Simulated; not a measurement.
# The (001) face of WSi2 (12-atom slab): surface electronic structure, part 2 of 3

Wanted: the bands by layer, the work function or ionisation potential, and valence spectra of the (001) face of WSi2 (12-atom slab). Spin–orbit coupling is left out of the bands unless a step names it.

DFT, PBE, plane-wave PAW, scalar-relativistic; PAW set soft_1.

So far, work function, upper face (eV): step 2 (relaxing the atoms) 4.49.

### 3. Layer-resolved bands, DOS and potential (continued)

A(k,E), middle over k along the path and E. Zero: Fermi level.

Ten even steps from '_' (0.0 eV⁻¹) to '@' (5.1 eV⁻¹), each cell a mean:
```
__..++::::--..::--==--::..--::==----::----::::**++++**++++++++**++..__
::::::++--__::--::::::::--::--::::::::____--==______::..::::::....::::
____..::====--....__..::....__..::--::::----__________::::..::--..____
________..::::______....::--++--..__..::::______________..::..________
______________::....______++++++....::..______________________________
::::........________....++--::::**............____________........::::
________________......==::......::**--::::..::==++--__________________
__________________..--==::::..::::..--::....::::..--++________________
____....__________--++..............::::..::__________++______________
++++::..__..::::##++--::::::::::::--==++==..____________==______::++++
------==****%%%%====--==++##****++****##@@@@**--::::==++==##**##++----
====++****##++====--::::====**==++====----==**@@@@@@######++++----====
__..::----::..::....--++++++==++--::........::::--::....::++--==--____
::::::::..____....::======------==__..::______......::::----**::..::::
::::::::::::::....::++::________..--____::....::----::________--..::::
______....______++++______________..::....::..______..::::::::--::____
....--....::==##--..________________--____..::__________::..____--....
__--....::----..______________________::____..--..::--::__________--__
##::::::--::..________________________..........::::__..::----------##
++==--::______________________________..::____..::::::::..........::++
..--................____________________..::..__________________..==..
____::..____________..................__....____________________--____
```
Columns: k along the path (Å⁻¹) from 0 to 3.34; rows upwards: E (eV) from -7.7 to 2.86.

Peaks of A(k,E) at the labelled points: for each region the eleven nearest the zero at most, each over 6 % of that point's highest, and the highest may be left out; weight and spread sum the levels within three half widths or 0.3 eV, so near peaks share levels. Peaks of the spectral function, the first 40 of 88 rows:

| point | weight on | E (eV) | A (1/eV) | weight near the peak | rms spread of levels (eV) |
| --- | --- | --- | --- | --- | --- |
| M | total | -6.06 | 11.53 | 4 | 0.056 |
| M | total | -5.24 | 8.245 | 2 | 0 |
| M | total | -3.76 | 17 | 6 | 0.065 |
| M | total | -2.7 | 8.341 | 2 | 0 |
| M | total | -2.1 | 8.934 | 2 | 0 |
| M | total | -1.78 | 11.18 | 4 | 0.059 |
| M | total | -1.68 | 11.03 | 4 | 0.059 |
| M | total | 0.26 | 7.999 | 2 | 0 |
| M | total | 2.16 | 8.093 | 2 | 0 |
| M | top | -6.12 | 1.671 | 0.566 | 0.056 |
| M | top | -6.06 | 1.741 | 0.566 | 0.056 |
| M | top | -5.24 | 2.206 | 0.539 | 0 |
| M | top | -3.76 | 7.007 | 2.192 | 0.056 |
| M | top | -2.7 | 1.478 | 0.342 | 0 |
| M | top | -2.1 | 2.424 | 0.54 | 0 |
| M | top | -1.78 | 3.561 | 1.038 | 0.052 |
| M | top | 0.26 | 2.27 | 0.568 | 0 |
| M | top | 2.16 | 2.257 | 0.559 | 0 |
| M | middle | -6.14 | 6.388 | 2.736 | 0.136 |
| M | middle | -6.06 | 6.422 | 2.268 | 0.056 |
| M | middle | -5.24 | 1.588 | 0.366 | 0 |
| M | middle | -3.88 | 4.591 | 1.374 | 0.056 |
| M | middle | -2.7 | 5.285 | 1.298 | 0 |
| M | middle | -2.1 | 3.592 | 0.812 | 0 |
| M | middle | -1.68 | 5.874 | 1.637 | 0.044 |
| M | middle | 0.26 | 2.848 | 0.711 | 0 |
| M | middle | 2.16 | 3.311 | 0.816 | 0 |
| Γ | total | -3.16 | 5.842 | 3 | 0.127 |
| Γ | total | -2.84 | 5.204 | 1 | 0 |
| Γ | total | -2.52 | 9.226 | 3 | 0.14 |
| Γ | total | -2.14 | 14.41 | 4 | 0.038 |
| Γ | total | -1.5 | 8.388 | 2 | 0 |
| Γ | total | -0.46 | 8.191 | 2 | 0 |
| Γ | total | 0.34 | 8.725 | 2 | 0 |
| Γ | total | 0.86 | 16.32 | 6 | 0.086 |
| Γ | total | 1.32 | 8.824 | 2 | 0 |
| Γ | total | 2.32 | 9.565 | 3 | 0.052 |
| Γ | total | 2.84 | 4.342 | 1 | 0 |
| Γ | top | -3.3 | 1.918 | 0.999 | 0.134 |
| Γ | top | -2.84 | 0.875 | 0.164 | 0 |

The DOS has structure finer than the step of the table below, so its rows give means over 0.5 eV, whole bins alone (the curve runs from -15.5 to 2.67 eV). Peaks (eV: height): total -9.03: 4.58, -4.53: 6.49, -2.23: 16.5, -0.33: 6.21; W 5d -2.23: 8.72, -0.23: 4.03; Si 3p -6.03: 2.31, -4.53: 3.18, -2.23: 6.56, 0.38: 2.26; Si 3s -10.82: 1.09, -9.03: 2.42, -8.03: 1.57, -7.33: 1.23; W 6s -12.32: 0.325, -10.03: 0.352, -4.53: 0.403, 2.48: 0.354.

* holds the states left over by the projection beside any projected weight of its own. Table of DOS by E, zero at the Fermi level; means over each step; values in states/eV/cell:

| E (eV) | total | W 5d | Si 3p | Si 3s | W 6s | W 6p* |
| --- | --- | --- | --- | --- | --- | --- |
| -14.5 | 0 | 0 | 0 | 0 | 0 | 0 |
| -14.0 | 0.0226 | 3.8e-5 | 9.3e-4 | 0.0124 | 0.00901 | 4.8e-5 |
| -13.5 | 0.372 | 0.00120 | 0.0295 | 0.201 | 0.137 | 0.00145 |
| -13.0 | 0.773 | 0.00542 | 0.108 | 0.411 | 0.240 | 0.00567 |
| -12.5 | 1.08 | 0.0155 | 0.211 | 0.564 | 0.272 | 0.0117 |
| -12.0 | 1.34 | 0.0338 | 0.320 | 0.691 | 0.272 | 0.0207 |
| -11.5 | 1.39 | 0.0600 | 0.381 | 0.703 | 0.221 | 0.0268 |
| -11.0 | 1.82 | 0.112 | 0.538 | 0.870 | 0.269 | 0.0325 |
| -10.5 | 1.93 | 0.157 | 0.574 | 0.906 | 0.258 | 0.0345 |
| -10.0 | 2.85 | 0.290 | 0.840 | 1.37 | 0.293 | 0.0532 |
| -9.5 | 3.54 | 0.612 | 0.869 | 1.78 | 0.217 | 0.0634 |
| -9.0 | 4.03 | 0.758 | 0.963 | 2.08 | 0.155 | 0.0755 |
| -8.5 | 2.58 | 0.500 | 0.764 | 1.17 | 0.102 | 0.0413 |
| -8.0 | 3.37 | 0.777 | 0.999 | 1.43 | 0.122 | 0.0429 |
| -7.5 | 2.84 | 0.726 | 0.987 | 1.01 | 0.0839 | 0.0306 |
| -7.0 | 2.47 | 0.649 | 0.967 | 0.720 | 0.113 | 0.0255 |
| -6.5 | 2.55 | 0.595 | 1.32 | 0.376 | 0.219 | 0.0334 |
| -6.0 | 4.23 | 1.04 | 2.17 | 0.700 | 0.259 | 0.0672 |
| -5.5 | 3.60 | 1.04 | 1.64 | 0.598 | 0.259 | 0.0654 |
| -5.0 | 4.27 | 1.32 | 1.96 | 0.650 | 0.264 | 0.0777 |
| -4.5 | 5.93 | 2.03 | 2.86 | 0.566 | 0.329 | 0.138 |
| -4.0 | 4.80 | 1.72 | 2.22 | 0.486 | 0.246 | 0.126 |
| -3.5 | 6.76 | 3.21 | 2.65 | 0.519 | 0.188 | 0.201 |
| -3.0 | 7.81 | 3.89 | 3.03 | 0.510 | 0.147 | 0.239 |
| -2.5 | 13.9 | 7.44 | 5.34 | 0.508 | 0.127 | 0.453 |
| -2.0 | 11.5 | 6.29 | 4.39 | 0.330 | 0.0619 | 0.404 |
| -1.5 | 4.54 | 2.65 | 1.49 | 0.262 | 0.0152 | 0.123 |
| -1.0 | 3.49 | 1.97 | 1.02 | 0.363 | 0.0224 | 0.102 |
| -0.5 | 5.44 | 3.38 | 1.47 | 0.379 | 0.0298 | 0.179 |
| 0.0 | 5.02 | 3.02 | 1.41 | 0.346 | 0.0452 | 0.204 |
| 0.5 | 4.62 | 1.87 | 1.87 | 0.554 | 0.120 | 0.212 |
| 1.0 | 2.61 | 0.947 | 1.16 | 0.327 | 0.0534 | 0.118 |
| 1.5 | 4.36 | 1.94 | 1.72 | 0.420 | 0.0570 | 0.228 |
| 2.0 | 5.78 | 2.89 | 1.81 | 0.534 | 0.150 | 0.391 |

This run's widths, added to any smearing of the DOS itself: Gaussian 0.15 eV, Lorentzian 0.1 eV plus 0.03 an eV of depth. The intensity by binding energy, zero at the Fermi level; values in % of the maximum within 13 eV:

| binding energy (eV) | 21.2 eV | 60 eV | 1253.6 eV | 1486.7 eV | 5950 eV |
| --- | --- | --- | --- | --- | --- |
| -1 | 0.935 | 1.14 | 0.950 | 0.943 | 0.924 |
| 0 | 27.4 | 33.4 | 25.2 | 25.0 | 23.9 |
| 1 | 28.2 | 38.2 | 29.3 | 29.0 | 28.1 |
| 2 | 82.5 | 84.6 | 80.8 | 80.6 | 79.7 |
| 3 | 49.1 | 53.8 | 51.8 | 51.7 | 52.2 |
| 4 | 26.2 | 36.1 | 28.1 | 27.7 | 27.3 |
| 5 | 20.3 | 30.8 | 23.2 | 22.7 | 22.0 |
| 6 | 13.8 | 20.1 | 18.1 | 17.7 | 17.5 |
| 7 | 9.11 | 14.0 | 13.4 | 13.0 | 12.7 |
| 8 | 10.8 | 22.4 | 17.7 | 17.0 | 15.9 |
| 9 | 9.56 | 20.5 | 18.8 | 18.1 | 17.6 |
| 10 | 4.57 | 10.9 | 11.4 | 11.0 | 11.2 |
| 11 | 1.67 | 4.59 | 6.34 | 6.10 | 6.75 |
| 12 | - | 2.54 | 4.31 | 4.16 | 4.92 |
| 13 | - | 1.27 | 2.46 | 2.39 | 3.06 |
| 14 | - | 0.389 | 0.620 | 0.603 | 0.748 |
| 15 | - | 0.218 | 0.262 | 0.255 | 0.284 |

Maxima picked by a test of local sharpness, so broad peaks and shoulders can be missing; peaks within 0.45 eV of a curve's cut are left out. Valence peaks, by row:

| photon energy (eV) | binding energy (eV) | height (% of the maximum within 13 eV) | main shell | its share (%) |
| --- | --- | --- | --- | --- |
| 21.2 | 9.2 | 10.35 | W 5d | 89.89 |
| 21.2 | 7.9 | 11.03 | W 5d | 91.53 |
| 21.2 | 4.35 | 29.56 | W 5d | 94.96 |
| 21.2 | 2.2 | 100 | W 5d | 97.72 |
| 21.2 | 0.3 | 54.73 | W 5d | 97.52 |
| 60 | 9.15 | 21.25 | Si 3s | 50.37 |
| 60 | 7.95 | 22.68 | Si 3s | 51.94 |
| 60 | 5.85 | 21.41 | W 5d | 51.74 |
| 60 | 4.45 | 42.64 | W 5d | 55.79 |
| 60 | 3.3 | 58.47 | W 5d | 66.93 |
| 60 | 2.2 | 100 | W 5d | 80.48 |
| 60 | 0.3 | 68.43 | W 5d | 69.01 |
| 1254 | 9.15 | 19.74 | Si 3s | 49.19 |
| 1254 | 8 | 17.8 | W 5d | 51.06 |
| 1254 | 7.35 | 16.03 | W 5d | 57.78 |
| 1254 | 5.9 | 18.65 | W 5d | 67.11 |
| 1254 | 4.4 | 32.04 | W 5d | 79.58 |
| 1254 | 2.25 | 100 | W 5d | 92.4 |
| 1254 | 0.3 | 51.34 | W 5d | 91.75 |
| 1487 | 9.15 | 19.01 | Si 3s | 47.49 |
| 1487 | 8 | 17.09 | W 5d | 53.55 |
| 1487 | 7.35 | 15.53 | W 5d | 60.27 |
| 1487 | 5.9 | 18.19 | W 5d | 69.5 |
| 1487 | 4.35 | 31.47 | W 5d | 81.86 |
| 1487 | 2.25 | 100 | W 5d | 93.43 |
| 1487 | 0.3 | 50.89 | W 5d | 92.89 |
| 5950 | 9.15 | 18.5 | W 5d | 48.88 |
| 5950 | 8 | 16.01 | W 5d | 57.39 |
| 5950 | 7.3 | 14.9 | W 5d | 64.62 |
| 5950 | 5.9 | 17.91 | W 5d | 71.78 |
| 5950 | 4.35 | 30.82 | W 5d | 83.76 |
| 5950 | 2.25 | 100 | W 5d | 95.53 |
| 5950 | 0.3 | 48.92 | W 5d | 95.23 |

From the Fermi level. Planar mean, electrostatic potential against z:

| z (Å) | planar mean, electrostatic potential (eV) |
| --- | --- |
| 0 | 4.51 |
| 1 | 4.51 |
| 2 | 4.51 |
| 3 | 4.51 |
| 4 | 4.51 |
| 5 | 4.50 |
| 6 | 4.33 |
| 7 | 1.87 |
| 8 | -7.68 |
| 9 | -12.5 |
| 10 | -11.1 |
| 11 | -8.29 |
| 12 | -8.39 |
| 13 | -12.6 |
| 14 | -10.5 |
| 15 | -8.04 |
| 16 | -8.71 |
| 17 | -12.9 |
| 18 | -9.72 |
| 19 | -8.23 |
| 20 | -9.15 |
| 21 | -13.1 |
| 22 | -9.62 |
| 23 | -1.82 |
| 24 | 4.07 |
| 25 | 4.49 |
| 26 | 4.51 |
| 27 | 4.51 |
| 28 | 4.51 |
| 29 | 4.51 |
| 30 | 4.51 |

Shapes are the site's partial DOS without matrix elements, which overweights lines from ligand s bands. The intensity by emission energy less the core level's binding energy, zero at the Fermi level; read off at these points; values in % of the unpolarised maximum:

| emission energy less the core level's binding energy (eV) | Si K-beta | Si K-beta, E along x | Si K-beta, E along y | Si K-beta, E along z | Si L2,3 | W L-beta5 |
| --- | --- | --- | --- | --- | --- | --- |
| -15.0 | 0.821 | 0.805 | 0.805 | 0.851 | 1.17 | 7.28 |
| -14.0 | 1.45 | 1.42 | 1.42 | 1.51 | 3.97 | 8.99 |
| -13.0 | 3.76 | 3.74 | 3.74 | 3.79 | 20.2 | 11.3 |
| -12.0 | 7.76 | 8.04 | 8.04 | 7.19 | 34.3 | 14.6 |
| -11.0 | 12.2 | 12.5 | 12.5 | 11.5 | 43.7 | 19.0 |
| -10.0 | 17.5 | 16.2 | 16.2 | 20.2 | 67.7 | 24.6 |
| -9.0 | 20.7 | 16.2 | 16.2 | 29.8 | 95.9 | 31.0 |
| -8.0 | 22.4 | 19.3 | 19.3 | 28.8 | 68.8 | 38.1 |
| -7.0 | 26.4 | 25.9 | 25.9 | 27.6 | 38.7 | 46.6 |
| -6.0 | 41.5 | 42.8 | 42.8 | 38.9 | 35.1 | 57.5 |
| -5.0 | 47.7 | 48.7 | 48.7 | 45.8 | 33.2 | 71.1 |
| -4.0 | 56.0 | 60.1 | 60.1 | 47.8 | 26.1 | 86.2 |
| -3.0 | 73.7 | 77.1 | 77.1 | 66.8 | 26.4 | 97.9 |
| -2.4 | 99.3 | 107 | 107 | 84.7 | 24.7 | 100.0 |
| -2.3 | 99.4 | 108 | 108 | 82.8 | 23.3 | 99.8 |
| -2.0 | 83.6 | 91.6 | 91.6 | 67.7 | 17.9 | 98.4 |
| -1.0 | 31.9 | 28.0 | 28.0 | 39.6 | 20.0 | 86.0 |
| 0.0 | 18.5 | 11.5 | 11.5 | 30.2 | 7.26 | 66.9 |
| 1.0 | 3.45 | 2.95 | 2.95 | 4.28 | 0.331 | 48.0 |

Sums over each group's atoms; left-over states aren't shared out by site. Site centres, by row:

| group | element | shell | occupied states | centre of occupied part (eV) | centre up to the window's top (eV) |
| --- | --- | --- | --- | --- | --- |
| layer 1 | Si | 3s | 1.493 | -6.736 | -6.155 |
| layer 1 | Si | 3p | 2.431 | -3.352 | -1.901 |
| layer 2 | W | 6s | 0.6169 | -7.941 | -6.666 |
| layer 2 | W | 5d | 5.371 | -3.192 | -1.99 |
| layer 3 | Si | 3s | 1.182 | -8.277 | -6.856 |
| layer 3 | Si | 3p | 2.583 | -4.952 | -3.901 |
| middle | Si | 3s | 2.411 | -8.169 | -6.552 |
| middle | Si | 3p | 5.208 | -4.869 | -3.951 |
| other layers | Si | 3s | 5.069 | -7.795 | -6.61 |
| other layers | Si | 3p | 10.18 | -4.556 | -3.366 |
| other layers | W | 6s | 1.853 | -7.983 | -6.676 |
| other layers | W | 5d | 16.18 | -3.284 | -2.121 |

Recipe: projected DOS times atomic cross section and asymmetry factor (unpolarised light, 54.7° from the beam), occupied states only, Fermi edge at 300 K, a Lorentzian width of 0.1 eV growing by 0.03 eV per eV of binding energy, and a resolution of 0.15 eV. Each atom is damped by exp[−depth/(λ cos θ)], θ = 75° from the normal, λ from the universal curve. Curves are cut 10 eV under the photon energy, above any shell that the free atom's threshold puts out of reach, or at the lower edge of the window: 11.2 eV at 21.2 eV, 15.6 eV at 60 eV, 15.6 eV at 1253.6 eV, 15.6 eV at 1486.7 eV and 15.6 eV at 5950 eV. A star in tables and legends marks shells that hold the states left over by the projection (1.7 % of the filled ones), a stand-in for orbitals that the files don't project on. Matrix elements of the solid and inelastic losses aren't modelled, nor non-dipole terms, which matter above 3 keV.

How the area divides among the shells (%):

| shell | 21.2 eV | 60 eV | 1253.6 eV | 1486.7 eV | 5950 eV |
| --- | --- | --- | --- | --- | --- |
| Si 3s | 1.2 | 15.1 | 15.3 | 14.4 | 13.0 |
| Si 3p | 2.6 | 23.4 | 5.7 | 4.6 | 1.2 |
| W 6s | 0.1 | 0.2 | 1.4 | 1.5 | 4.2 |
| W 5d | 95.9 | 61.3 | 77.3 | 79.1 | 80.8 |

Cross sections used, in Mb an electron:

| shell | 21.2 eV | 60 eV | 1253.6 eV | 1486.7 eV | 5950 eV |
| --- | --- | --- | --- | --- | --- |
| Si 3s | 0.13 | 0.15 | 7.8e-4 | 5.3e-4 | 1.6e-5 |
| Si 3p | 0.15 | 0.13 | 1.5e-4 | 8.8e-5 | 7.5e-7 |
| W 6s | 0.033 | 0.014 | 3.2e-4 | 2.4e-4 | 2.2e-5 |
| W 5d | 5.5 | 0.55 | 0.0020 | 0.0015 | 4.8e-5 |

Regions along c: top from 19.1 to 26.3 Å, middle from 12.0 to 18.4 Å.

States with weight above 0.08 nearest the zero at M of the zone, within the window kept, -8.0 to 3.0 eV (levels that the program groups as degenerate share a row):

| E (eV) | weight, total | weight, top | weight, middle |
| --- | --- | --- | --- |
| -5.24 | 2.00 | 0.54 | 0.37 |
| -3.89 | 2.00 | 0.41 | 1.04 |
| -3.78 | 2.00 | 0.88 | 0.20 |
| -3.73 | 2.00 | 0.91 | 0.13 |
| -2.69 | 2.00 | 0.34 | 1.30 |
| -2.10 | 2.00 | 0.54 | 0.81 |
| -1.79 | 2.00 | 0.77 | 0.27 |
| -1.67 | 2.00 | 0.27 | 1.37 |
| 0.27 | 2.00 | 0.57 | 0.71 |
| 2.17 | 2.00 | 0.56 | 0.82 |

States with weight above 0.08 nearest the zero at Γ of the zone, within the window kept, -8.0 to 3.0 eV (levels that the program groups as degenerate share a row):

| E (eV) | weight, total | weight, top | weight, middle |
| --- | --- | --- | --- |
| -1.50 | 2.00 | 0.56 | 0.77 |
| -0.47 | 2.00 | 0.51 | 0.92 |
| 0.34 | 2.00 | 0.55 | 0.68 |
| 0.72 | 1.00 | 0.43 | 0.05 |
| 0.83 | 1.00 | 0.31 | 0.37 |
| 0.85 | 1.00 | 0.45 | 0.06 |
| 0.85 | 1.00 | 0.44 | 0.11 |
| 0.93 | 1.00 | 0.19 | 0.62 |
| 1.00 | 1.00 | 0.06 | 0.88 |
| 1.33 | 2.00 | 0.60 | 0.69 |

States with weight above 0.08 nearest the zero at X of the zone, within the window kept, -8.0 to 3.0 eV (levels that the program groups as degenerate share a row):

| E (eV) | weight, total | weight, top | weight, middle |
| --- | --- | --- | --- |
| -3.29 | 2.00 | 0.40 | 0.93 |
| -2.56 | 2.00 | 0.91 | 0.15 |
| -2.55 | 2.00 | 0.24 | 1.46 |
| -2.50 | 2.00 | 0.09 | 1.75 |
| -2.00 | 2.00 | 0.99 | 0.01 |
| -0.37 | 2.00 | 0.13 | 1.61 |
| -0.27 | 2.00 | 0.92 | 0.12 |
| -0.11 | 2.00 | 0.85 | 0.23 |
| 2.72 | 2.00 | 0.39 | 1.13 |
| 2.89 | 2.00 | 0.62 | 0.74 |

The largest force component on a free atom is 0.050 eV/Å, a little over the usual target of 0.03 eV/Å. At the Fermi level the DOS is 4.50 states/eV a cell, and on the broadened curves W 5d holds 63 % of the total there.

The run (SCF, states at listed k-points and DOS, PBE, Si2W, 12 atoms, k-mesh 12×12×1, cutoff 420 eV) took 57 s on 4 threads of AMD EPYC (Zen 3), shared host.

(Part 2 of 3 ends here.)

[Logs are printed without paths, hosts, clocks, repeated set-up lines and the standing remarks that a program may print on its own settings, such as how far it seeks lower states.]

[Hosts, paths, dates, database ids (printed as entryN), source tags and the programs' standing remarks are cut or masked in the printed files.]

[Maps of the electrostatic potential energy from the program leave out the sawtooth potential of an applied field or a dipole correction, so their vacuum need not be flat; work functions include it.]
